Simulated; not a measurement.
## Angle-resolved view of monolayer T-PtSe2, strain +4 %

Wanted: the bands by layer, the work function or ionisation potential, and valence spectra of monolayer T-PtSe2, strain +4 %. Spin–orbit coupling is left out of the bands unless a step names it.

Main program and level: unnamed code; DFT, PBEsol, plane-wave PAW, scalar-relativistic; PAW set soft_1.

The database entry behind the starting cell has ideal inner coordinates that were not refined, so it need not match the best structure at ambient conditions.

### 1. The starting structure

The structure is trigonal, space group P-3m1 (No. 164). Conventional cell: a = 3.724 Å, b = 3.724 Å, c = 5.062 Å, α = 90.00°, β = 90.00°, γ = 120.00°. Pt has 6 Se at 2.49 Å nearest. Nearest to Se lie 3 Pt at 2.49 Å. Farther neighbours and most contacts between anions are not listed.

As a file:

```cif
data_structure
_symmetry_space_group_name_H-M 'P-3m1'
_symmetry_Int_Tables_number 164
_cell_length_a 3.7240
_cell_length_b 3.7240
_cell_length_c 5.0620
_cell_angle_alpha 90.000
_cell_angle_beta 90.000
_cell_angle_gamma 120.000
_cell_volume 60.80
loop_
_atom_site_label
_atom_site_type_symbol
_atom_site_symmetry_multiplicity
_atom_site_Wyckoff_symbol
_atom_site_fract_x
_atom_site_fract_y
_atom_site_fract_z
_atom_site_occupancy
Pt1 Pt 1 a 0.00000 0.00000 0.00000 1
Se1 Se 2 d 0.66667 0.33333 0.75000 1
```

### 2. The crystal that the slab is cut from

The crystal itself, as given and without relaxation, is the reference for what the surface changes.

Contents of input.yaml:

```yaml
crystal:
  lattice:
    - [3.724, 0.0, 0.0]
    - [-1.862, 3.2250786037, 0.0]
    - [0.0, 0.0, 5.062]
  atoms:
    - { symbol: Pt, position: [0.0, 0.0, 0.0] }
    - { symbol: Se, position: [0.6666666667, 0.3333333333, 0.75] }
    - { symbol: Se, position: [0.3333333333, 0.6666666667, 0.25] }
kpoints:
  mp_grid: { grid: [12, 12, 6] }
scf:
  occupations: { method: fermi_dirac, width: 0.02 }
  n_extra_bands: 12
hamiltonian:
  xc: pbesol
  pseudopotentials: { kind: paw, paw: { folder: soft_1 }, xc_functional: pbe }
output:
  forces: true
  stress: true
  dos:
    projected: true
    de: 0.05
    e_range: [-30, 12]
    nscf_kmesh: { grid: [12, 12, 8] }
```

The run is started by

```bash
> dft run input.yaml --threads 4 --pin off --max-ram 11264MiB --backend cpu --events-out ev --progress --plain --runs-dir out
```

Numbers of over 12 decimals in the logs are rounded to 6 here.

Log:

```text
scf.n_extra_bands = 12 over 25 filled bands (N_el = 50.0): the run solves 37 bands
Engine: dft, x86_64-unknown-linux-gnu
Pseudopotentials: kind: paw
Pseudopotential: Pt, paw, valence charge 18, recommended cutoff 420 eV (normal), soft_1/Pt.paw
Pseudopotential: Se, paw, valence charge 16, recommended cutoff 420 eV (normal), soft_1/Se.paw
Functional definition: PBEsol
  exchange = pbesol_x
  correlation = pbesol_c
Crystal: 3 atoms, lattice volume = 60.796 Å³
Basis set: ecut = 420 eV, 1205 PW (Γ), exchange–correlation on 50×50×72 points (8 copies of the dense FFT grid, shifted against one another)
Bands: 37, of which v1, the nominal top of the filled ones, is band 25 counted from 1 (24 counted from 0)
Symmetry: 12 space group operations
Space group: P-3m1 (ITA 164), of the structure as read, at distance tolerance 3.9e-5 Å
k-points: 100 of 864
Non-local potential: Pt, projectors of the file, l = 0: 3, l = 1: 2, l = 2: 2, l = 3: 1
Non-local potential: Se, projectors of the file, l = 0: 2, l = 1: 2, l = 2: 3, l = 3: 1
PAW form: soft (Blöchl's): semilocal exchange-correlation on the pseudo side does not see the compensation charge
PAW frozen core: Pt, regenerated for the run's functional, and the local potential with it (the file was generated under x = pbe(κ = 0.804, μ = 0.219515), c = pbe(β = 0.066725))
PAW frozen core: Se, regenerated for the run's functional, and the local potential with it (the file was generated under x = pbe(κ = 0.804, μ = 0.219515), c = pbe(β = 0.066725))
PAW one-centre angular grid: Pt, 590 points (default); XC on 64 Gauss nodes
PAW one-centre angular grid: Se, 590 points (default); XC on 64 Gauss nodes
Initial density: superposition of atomic densities (chi_scale 0.1, normalization cell, long waves kept (reshape's long-wave potential 0.01 eV rms))
Initial wavefunctions: pseudopotential atomic-orbital guess
Functional: x = pbesol(κ = 0.804, μ = 0.123457), c = pbesol(β = 0.046)
SCF iter   1: F=—  HF=-23235.267948 eV  |F-HF|=—  |Δ(HF+E_count)|=         —  Δρ=5.19e-2  dr2=8.58e-1  ethr=3.10e-3  ⟨swp⟩=5.7  Hψ=15241  notcnv=0  defer=33
preconditioner: auto → LDOS  [metal: Δε(μ)=0.054 eV  Ē_g=14.327 eV  σ=0.020 eV  W_gap=0.48  n_scr=22 (ndim 8)  ℏωp=22.3 eV  f_vac=0.017  D(μ)=0.69/eV (n_scr^D=2)  β→1.0]
SCF iter   2: F=—  HF=-23235.144346 eV  |F-HF|=—  |Δ(HF+E_count)|=   1.24e-1  Δρ=2.25e-2  dr2=3.44e-1  ethr=1.72e-3  ⟨swp⟩=2.3  Hψ=7632  notcnv=0  defer=515
SCF iter   3: F=—  HF=-23235.037247 eV  |F-HF|=—  |Δ(HF+E_count)|=   1.07e-1  Δρ=3.88e-3  dr2=1.26e-2  ethr=6.89e-4  ⟨swp⟩=2.2  Hψ=6316  notcnv=0  defer=515
SCF iter   4: F=—  HF=-23235.032960 eV  |F-HF|=—  |Δ(HF+E_count)|=   4.29e-3  Δρ=9.93e-4  dr2=1.14e-3  ethr=2.52e-5  ⟨swp⟩=3.5  Hψ=7104  notcnv=0  defer=515
SCF iter   5: F=—  HF=-23235.032723 eV  |F-HF|=—  |Δ(HF+E_count)|=   2.37e-4  Δρ=1.62e-4  dr2=1.06e-5  ethr=2.27e-6  ⟨swp⟩=2.1  Hψ=4549  notcnv=0  defer=515
SCF iter   6: F=—  HF=-23235.032747 eV  |F-HF|=—  |Δ(HF+E_count)|=   2.38e-5  Δρ=2.60e-5  dr2=2.47e-7  ethr=2.11e-8  ⟨swp⟩=2.0  Hψ=4966  notcnv=0  defer=515
SCF iter   7: F=-23235.032747 eV  HF=-23235.032747 eV  |F-HF|=4.63e-9  |Δ(HF+E_count)|=   2.61e-7  Δρ=6.88e-6  dr2=3.09e-8  ethr=2.00e-10  ⟨swp⟩=9.7  Hψ=19777  notcnv=0
SCF 1 converged in 7 iterations: F = -23235.032747 eV  dr2 = 3.09e-8
  greatest PAW one-centre occupation: 1.000 electrons in one spin orbital (limit 2), on the Pt atom at site 0 (counted from 0), in its partial waves of l = 0
NSCF: frozen V_eff on 131 k-points
SCF converged after 7 iterations
Free energy (F): -23235.032747 eV
Harris-Foulkes:  -23235.032747 eV  (|F-HF|=4.63e-9)
Internal energy: -23235.031505 eV  (E = F + TS)
E sigma→0 (E₀):  -23235.032126 eV
Entropy (-TS):   -0.001242 eV (-0.414 meV/atom)
Fermi energy:    12.886094 eV
--- Per-component energies (eV) ---
  E_band       = -983.234247
  E_kinetic    = 818.703811
  E_local      = -7209.462873  (includes V_loc(G=0)·N_el)
  E_nonlocal   = -497.478809
  E_hartree    = 3528.832626
  E_xc         = -400.696553
  E_vxc        = -452.332820  (∫ρ·V_xc dr)
  E_paw        = -13519.298678  (= ΣΔE_a)
  E_vpaw       = -700.324419  (= ΣTr[D̂ρ^β])
  E_aug_tail   = 0.000401  (compensation charges beyond the density's cutoff)
  E_ewald      = -5957.935364
  E_core_change = 2.303935  (= ΣΔE_core)
  E_smearing   = -0.001242  (= −TS)
  E_closure    = 0.000000  (closes the sum)
  Σ components = -23235.032747   (vs F -23235.032747, Δ=0.00e0)
--- Forces (eV/Å), atoms counted from 1 ---
  atom   1  Pt    -0.00000000    -0.00000000     0.00000000
  atom   2  Se     0.00000000    -0.00000000    -0.30294822
  atom   3  Se    -0.00000000     0.00000000     0.30294822
  max |Σ_I F_I| component: 1.16e-18 eV/Å
--- Stress (GPa, compression-positive) ---
        2.625977      -0.000000      -0.000000
       -0.000000       2.625977       0.000000
       -0.000000       0.000000       1.131388
  P = ⅓ Tr σ = 2.1278 GPa (21.278 kbar)
--- Band table (eV; the first three rows and the last of 100) ---
  k-point 0: bands = [... 21 lower, 10.2526, 11.7714, 11.7714, 13.2490, 14.2974, 14.2974, 16.3324, 16.9250, ... 8 higher]
  k-point 1: bands = [... 21 lower, 10.2276, 11.6489, 11.6489, 12.6048, 14.5079, 14.5079, 16.5483, 17.5720, ... 8 higher]
  k-point 2: bands = [... 21 lower, 10.0858, 11.4337, 11.4337, 11.5501, 14.9288, 14.9288, 17.1332, 18.6141, ... 8 higher]
  k-point 99: bands = [... 21 lower, 8.6121, 9.1589, 10.3219, 10.3219, 14.8395, 14.8395, 19.3560, 20.0502, ... 8 higher]
```

It took 3.6 s on 4 threads of Intel Xeon 6975P-C (Granite Rapids), shared host; peak memory 0.49 GiB.

Numbers from this step:

- free energy: -23235.0327 eV
- energy at zero smearing: -23235.0321 eV
- smearing term TS: 0.001242 eV
- Fermi energy: 12.89 eV
- symmetry operations: 12
- pressure: 2.128 GPa
- zero of energy: Fermi level
- share of occupied states in no projected shell: 0.0092 of the occupied states in the window
- DOS at the Fermi level: 0.2838 states/eV/cell

Recipe: projected DOS times atomic cross section and asymmetry factor (unpolarised light, 45° from the beam), occupied states only, Fermi edge at 77 K, a Lorentzian width of 0.1 eV growing by 0.05 eV per eV of binding energy, and a resolution of 0.15 eV. Curves are cut 10 eV under the photon energy, above any shell that the free atom's threshold puts out of reach, or at the lower edge of the window: 11.2 eV at 21.2 eV, 17.2 eV at 40.8 eV, 17.2 eV at 400 eV, 17.2 eV at 1486.7 eV and 17.2 eV at 8047.8 eV. Matrix elements of the solid and inelastic losses aren't modelled, nor non-dipole terms, which matter above 3 keV.

Share of each shell in the spectrum's area (%), by photon energy:

| shell | 21.2 eV | 40.8 eV | 400 eV | 1486.7 eV | 8047.8 eV |
| --- | --- | --- | --- | --- | --- |
| Pt 6s | 0.1 | 0.0 | 0.7 | 0.7 | 2.0 |
| Pt 5d | 69.9 | 95.2 | 49.1 | 67.0 | 61.7 |
| Se 4s | 0.0 | 0.8 | 17.4 | 12.6 | 22.7 |
| Se 4p | 30.0 | 3.9 | 32.3 | 19.5 | 13.4 |

The DOS rests on a finite mesh, so a small value at the Fermi level is uncertain. At the Fermi level the DOS is 0.28 states/eV a cell, and on the broadened curves Se 4p holds 70 % of the total there.

### 3. Relaxing the atoms

System of this step: PtSe2. The cell holds 3 atoms: 2 Se and 1 Pt. Its edges and angles: a = 3.873 Å, b = 3.873 Å, c = 17.531 Å, α = 90.0°, β = 90.0°, γ = 120.0°. It derives from PtSe2. How the cell was made: sheets cut from a layered crystal; 1 sheet; biaxial strain (%): 4. Regions: L1, 1 atom (1 Se); L2, 1 atom (1 Pt); L3, 1 atom (1 Se). Vacuum lies along c.

Levels and vacuum steps follow bond lengths, so the atoms are relaxed first. A dispersion term is on.

Contents of input.yaml:

```yaml
crystal:
  lattice:
    - [3.87296, 0.0, 0.0]
    - [-1.93648, 3.3540817482, 0.0]
    - [0.0, 0.0, 17.531]
  atoms:
    - { symbol: Se, position: [0.333333333, 0.666666667, 0.572186413] }
    - { symbol: Pt, position: [0.0, 0.0, 0.5] }
    - { symbol: Se, position: [0.666666667, 0.333333333, 0.427813587] }
kpoints:
  mp_grid: { grid: [6, 6, 1] }
scf:
  occupations: { method: fermi_dirac, width: 0.02 }
  n_extra_bands: 8
hamiltonian:
  xc: pbesol
  pseudopotentials: { kind: paw, paw: { folder: soft_1 }, xc_functional: pbe }
  dispersion: d3bj
output:
  forces: true
  write_potential: true
  volumetric_format: []
relax:
  f_tol: 0.03
  max_steps: 45
```

Log:

```text
[...]
Crystal: 3 atoms, lattice volume = 227.732 Å³
Basis set: ecut = 420 eV, 4475 PW (Γ), exchange–correlation on 54×54×240 points (8 copies of the dense FFT grid, shifted against one another)
Bands: 33, of which v1, the nominal top of the filled ones, is band 25 counted from 1 (24 counted from 0)
Symmetry: 12 space group operations
[...]
k-points: 7 of 36
[...]
SCF iter   1: F=—  HF=-23236.263859 eV  |F-HF|=—  |Δ(HF+E_count)|=         —  Δρ=4.30e-2  dr2=4.79e0  ethr=3.10e-3  ⟨swp⟩=7.1  Hψ=1064  notcnv=0
[...]
SCF iter   7: F=-23235.373321 eV  HF=-23235.373325 eV  |F-HF|=4.17e-6  |Δ(HF+E_count)|=   1.54e-5  Δρ=4.49e-5  dr2=8.34e-6  ethr=4.50e-8  ⟨swp⟩=11.9  Hψ=2041  notcnv=0
SCF 1 converged in 7 iterations: F = -23235.373321 eV  dr2 = 8.34e-6
[...]
relax step   1: F+E_penalty+E_count = -23235.37332068 eV  Δ(F+E_penalty+E_count) = +0.000e0 eV  max|allowed force component| = 7.349e-1 eV/Å  Δτ_max = 0.0000 Å  (7 SCF iters, dr2 threshold 2.25e-5 eV, accepted)
[...]
iter 1 solved again at ethr=8.79e-5 eV; its pass at ethr=3.10e-3 eV (dr2=4.39e-2 eV) is discarded
[...]
SCF iter   5: F=-23235.307578 eV  HF=-23235.307572 eV  |F-HF|=6.31e-6  |Δ(HF+E_count)|=   2.84e-6  Δρ=8.97e-5  dr2=1.37e-5  ethr=6.75e-8  ⟨swp⟩=11.3  Hψ=1948  notcnv=0
SCF 2 converged in 5 iterations: F = -23235.307578 eV  dr2 = 1.37e-5
relax step   2: F+E_penalty+E_count = -23235.30757823 eV  Δ(F+E_penalty+E_count) = +6.574e-2 eV  max|allowed force component| = 1.174e0 eV/Å  Δτ_max = 0.1761 Å  (5 SCF iters, dr2 threshold 3.38e-5 eV, rejected (line search))
SCF iter   1: F=—  HF=-23235.430676 eV  |F-HF|=—  |Δ(HF+E_count)|=         —  Δρ=3.58e-3  dr2=1.40e-2  ethr=2.75e-4  ⟨swp⟩=5.7  Hψ=763  notcnv=0  defer=10
[...]
SCF iter   7: F=-23235.427010 eV  HF=-23235.427010 eV  |F-HF|=2.43e-8  |Δ(HF+E_count)|=   1.61e-7  Δρ=2.92e-6  dr2=2.11e-8  ethr=2.00e-10  ⟨swp⟩=10.4  Hψ=1557  notcnv=0
SCF 3 converged in 7 iterations: F = -23235.427010 eV  dr2 = 2.11e-8
relax step   3: F+E_penalty+E_count = -23235.42700983 eV  Δ(F+E_penalty+E_count) = -5.369e-2 eV  max|allowed force component| = 4.935e-2 eV/Å  Δτ_max = 0.0768 Å  (7 SCF iters, accepted)
SCF iter   1: F=—  HF=-23235.427222 eV  |F-HF|=—  |Δ(HF+E_count)|=         —  Δρ=1.64e-4  dr2=3.11e-5  ethr=5.98e-7  ⟨swp⟩=3.6  Hψ=587  notcnv=0  defer=15
[...]
SCF iter   5: F=-23235.427237 eV  HF=-23235.427237 eV  |F-HF|=1.15e-8  |Δ(HF+E_count)|=   4.00e-8  Δρ=2.09e-6  dr2=8.78e-9  ethr=2.00e-10  ⟨swp⟩=10.1  Hψ=1488  notcnv=0
SCF 4 converged in 5 iterations: F = -23235.427237 eV  dr2 = 8.78e-9
relax step   4: F+E_penalty+E_count = -23235.42723745 eV  Δ(F+E_penalty+E_count) = -2.276e-4 eV  max|allowed force component| = 3.340e-4 eV/Å  Δτ_max = 0.0046 Å  (5 SCF iters, accepted)
NSCF: frozen V_eff on 7 k-points
the band table was solved once a step of the walk had ended and its energy, with any forces and stress, was formed, with the checks that follow a solve (1421 applications of the Hamiltonian). They found nothing against the state; the energy, forces and stress were not computed again (output.eigenvalues in the input reference)
SCF converged after 5 iterations
Free energy (F): -23235.427237 eV
[...]
Internal energy: -23235.427237 eV  (E = F + TS)
E sigma→0 (E₀):  -23235.427237 eV
Fermi energy:    -0.250868 eV
[...]
--- Forces (eV/Å), atoms counted from 1 ---
  atom   1  Se     0.00000000    -0.00000000     0.00033402
  atom   2  Pt     0.00000000    -0.00000000     0.00000000
  atom   3  Se     0.00000000     0.00000000    -0.00033402
  max |Σ_I F_I| component: 1.16e-18 eV/Å
--- Band table (eV; the first three rows and the last of 7) ---
  k-point 0: bands = [... 21 lower, -2.0852, -1.5486, -1.3904, -1.3904, 1.7140, 1.7140, 3.3019, 4.0713, ... 4 higher]
  k-point 1: bands = [... 21 lower, -2.9892, -1.5112, -1.3856, -1.0796, 0.4826, 1.4364, 4.2084, 4.6566, ... 4 higher]
  k-point 2: bands = [... 21 lower, -3.3554, -2.4597, -2.3347, -1.3956, 0.4667, 1.4573, 3.7663, 5.3173, ... 4 higher]
  k-point 6: bands = [... 21 lower, -3.6265, -3.0326, -2.1791, -2.1791, 0.6982, 0.6982, 5.1216, 7.1778, ... 4 higher]
--- Relaxed structure (4 steps of the walk, 3 accepted, 0 SCFs on fresh bases) ---
  F+E_penalty+E_count = -23235.42723745 eV   max|allowed force component| = 3.340e-4 eV/Å
  atoms:
    - { symbol: Se, position: [0.333333, 0.666667, 0.568066] }
    - { symbol: Pt, position: [0, 0, 0.500000] }
    - { symbol: Se, position: [0.666667, 0.333333, 0.431934] }
```

It took 2.6 s on 4 threads; peak memory 0.53 GiB.

Relaxation path:

| step | energy less that of the first step (eV) | largest force component (eV/Å) |
| --- | --- | --- |
| 1 | 0.0000 | 0.7349 |
| 2 | 0.0657 | 1.1742 |
| 3 | -0.0537 | 0.0494 |
| 4 | -0.0539 | 0.0003 |

Relaxation step 2 was tried and not accepted.

Forces are held to the 12 operations that the run works with; a distortion that breaks them can't arise in this run.

The atoms that moved most (Å):

| atom | dx | dy | dz | length |
| --- | --- | --- | --- | --- |
| Se1 | 0.000 | 0.000 | -0.072 | 0.072 |
| Se3 | 0.000 | 0.000 | 0.072 | 0.072 |

The relaxed structure:

```xyz
3
Lattice="3.8730 0.0000 0.0000 -1.9365 3.3541 0.0000 0.0000 0.0000 17.5310" Properties=species:S:1:pos:R:3
Se    0.0000    2.2361    9.9588
Pt    0.0000    0.0000    8.7655
Se    1.9365    1.1180    7.5722
```

Numbers from this step:

```yaml
free_energy: -23235.4272 eV
fermi_energy: -0.2509 eV
gap_on_the_k_mesh: 1.409 eV
ionisation_potential_upper_face: 5.635 eV
upper_vacuum_level_less_the_lowest_empty_level_kohn_sham_affinity: 4.226 eV
ionisation_potential_lower_face: 5.635 eV
```

The relaxation ends 18 meV an atom lower, with a largest force component of 3.3e-4 eV/Å.

### 4. Bands by layer

The main run: bands along the zone's path, the projected DOS and the planar potential.

Contents of input.yaml:

```yaml
crystal:
  lattice:
    - [3.8729600002, 0.0, 0.0]
    - [-1.9364800001, 3.354081748, 0.0]
    - [0.0, 0.0, 17.531]
  atoms:
    - { symbol: Se, position: [0.3333333333, 0.6666666667, 0.5680657635] }
    - { symbol: Pt, position: [0.0, 0.0, 0.5] }
    - { symbol: Se, position: [0.6666666667, 0.3333333333, 0.4319342365] }
kpoints:
  mp_grid: { grid: [12, 12, 1] }
scf:
  occupations: { method: fermi_dirac, width: 0.02 }
  n_extra_bands: 8
hamiltonian:
  xc: pbesol
  pseudopotentials: { kind: paw, paw: { folder: soft_1 }, xc_functional: pbe }
output:
  forces: true
  write_potential: true
  volumetric_format: []
  dos:
    projected: true
    de: 0.05
    e_range: [-30, 12]
    method: { smearing: { sigma: 0.12, scheme: gaussian } }
  eigenstates:
    kpoints:
      - [0.33333333, 0.33333333, 0.0]
      - [0.31666667, 0.31666667, 0.0]
      - [0.3, 0.3, 0.0]
      - [0.28333333, 0.28333333, 0.0]
      - [0.26666667, 0.26666667, 0.0]
      - [0.25, 0.25, 0.0]
      # [... 40 more points ...]
      - [0.36666667, 0.26666667, 0.0]
      - [0.35, 0.3, 0.0]
    e_range: [-8.0, 6.0]
    unfold:
      supercell_matrix: [[1, 0, 0], [0, 1, 0], [0, 0, 1]]
      layers:
        axis: 3
        edges: [0.203767, 0.403414, 0.465775, 0.534225, 0.596586, 0.796233]
```

Log:

```text
[...]
Crystal: 3 atoms, lattice volume = 227.732 Å³
Basis set: ecut = 420 eV, 4475 PW (Γ), exchange–correlation on 54×54×240 points (8 copies of the dense FFT grid, shifted against one another)
Bands: 33, of which v1, the nominal top of the filled ones, is band 25 counted from 1 (24 counted from 0)
Symmetry: 12 space group operations
[...]
k-points: 19 of 144
[...]
SCF iter   1: F=—  HF=-23235.666371 eV  |F-HF|=—  |Δ(HF+E_count)|=         —  Δρ=4.27e-2  dr2=4.70e0  ethr=3.10e-3  ⟨swp⟩=7.6  Hψ=2948  notcnv=0
[...]
SCF iter   8: F=-23234.777302 eV  HF=-23234.777302 eV  |F-HF|=2.65e-8  |Δ(HF+E_count)|=   1.04e-6  Δρ=4.87e-6  dr2=3.76e-8  ethr=2.00e-10  ⟨swp⟩=17.6  Hψ=5488  notcnv=0
SCF 1 converged in 8 iterations: F = -23234.777302 eV  dr2 = 3.76e-8
[...]
SCF converged after 8 iterations
Free energy (F): -23234.777302 eV
[...]
Internal energy: -23234.777302 eV  (E = F + TS)
E sigma→0 (E₀):  -23234.777302 eV
Fermi energy:    -0.390915 eV
[...]
--- Forces (eV/Å), atoms counted from 1 ---
  atom   1  Se     0.00000000    -0.00000000     0.05250377
  atom   2  Pt     0.00000000     0.00000000     0.00000000
  atom   3  Se     0.00000000     0.00000000    -0.05250377
  max |Σ_I F_I| component: 4.05e-18 eV/Å
--- Band table (eV; the first three rows and the last of 19) ---
  k-point 0: bands = [... 21 lower, -2.0833, -1.5472, -1.3871, -1.3871, 1.7167, 1.7167, 3.3037, 4.0731, ... 4 higher]
  k-point 1: bands = [... 21 lower, -2.4507, -1.4107, -1.3985, -1.3021, 1.2764, 1.6132, 3.5851, 4.3502, ... 4 higher]
  k-point 2: bands = [... 21 lower, -2.9870, -1.5083, -1.3838, -1.0779, 0.4851, 1.4392, 4.2099, 4.6586, ... 4 higher]
  k-point 18: bands = [... 21 lower, -3.6259, -3.0292, -2.1774, -2.1774, 0.7002, 0.7002, 5.1245, 7.1800, ... 4 higher]
```

Run time: 3.5 s. Hardware: 4 threads; peak memory 0.61 GiB.

Numbers from this step:

```
free energy                                                         : -23234.7773 eV
Fermi energy                                                        : -0.3909 eV
gap on the k-mesh                                                   : 1.046 eV
zero of energy                                                      : valence-band maximum
ionisation potential, upper face                                    : 5.584 eV
upper vacuum level less the lowest empty level (Kohn–Sham affinity) : 4.563 eV
ionisation potential, lower face                                    : 5.584 eV
gap on the path                                                     : 1.021 eV
```

A(k,E), total over k along the path and E. Zero: valence-band maximum.

Values in eV⁻¹, 12 rows by 16 columns, each cell a mean:
```
0.06 0.08 0.12 0.17 0.45 1.10 1.42 1.28 0.83 0.66 0.80 0.80 0.80 0.75 0.22 0.07
0.06 0.06 0.07 0.09 0.12 0.24 0.52 0.36 0.17 0.14 0.16 0.19 0.20 0.14 0.08 0.06
0.21 0.24 0.21 0.21 0.50 1.15 1.55 1.41 0.86 0.76 0.79 0.90 1.01 0.81 0.32 0.21
1.50 1.46 1.51 1.49 1.25 0.68 0.24 0.41 0.90 0.73 0.87 0.85 0.75 0.96 1.42 1.50
0.21 0.23 0.33 0.64 0.63 0.37 0.31 0.34 0.51 0.82 0.35 0.16 0.12 0.13 0.17 0.20
0.51 0.84 0.94 1.37 2.05 2.31 2.46 2.37 2.21 1.82 1.07 0.66 0.31 0.34 0.47 0.47
1.73 1.52 1.63 1.07 0.59 0.97 0.97 1.01 0.78 0.75 1.61 1.53 1.41 1.61 1.58 1.75
1.53 1.39 1.10 0.98 0.95 1.00 1.23 1.12 0.95 1.06 1.21 2.04 2.72 2.15 1.73 1.56
1.73 1.73 1.70 1.69 1.57 1.06 0.72 0.85 1.33 1.54 1.56 1.50 1.70 2.02 1.88 1.74
1.58 1.66 1.78 1.81 1.38 1.11 1.02 1.06 1.23 1.59 1.70 1.52 1.14 1.14 1.54 1.58
1.16 1.07 1.00 0.95 1.30 1.52 1.60 1.57 1.42 1.15 1.02 0.85 0.61 0.72 0.96 1.15
0.14 0.13 0.11 0.10 0.11 0.13 0.14 0.13 0.12 0.11 0.12 0.25 0.47 0.39 0.21 0.14
```
Columns: k along the path (Å⁻¹) from 0 to 2.56; rows upwards: E (eV) from -7.17 to 5.12.

[end of part 1 of 2]

[Logs are printed without paths, hosts, clocks, repeated set-up lines and the standing remarks that a program may print on its own settings, such as how far it seeks lower states.]

[Hosts, paths, dates, database ids (printed as entryN), source tags and the programs' standing remarks are cut or masked in the printed files.]

[Maps of the electrostatic potential energy from the program leave out the sawtooth potential of an applied field or a dipole correction, so their vacuum need not be flat; work functions include it.]
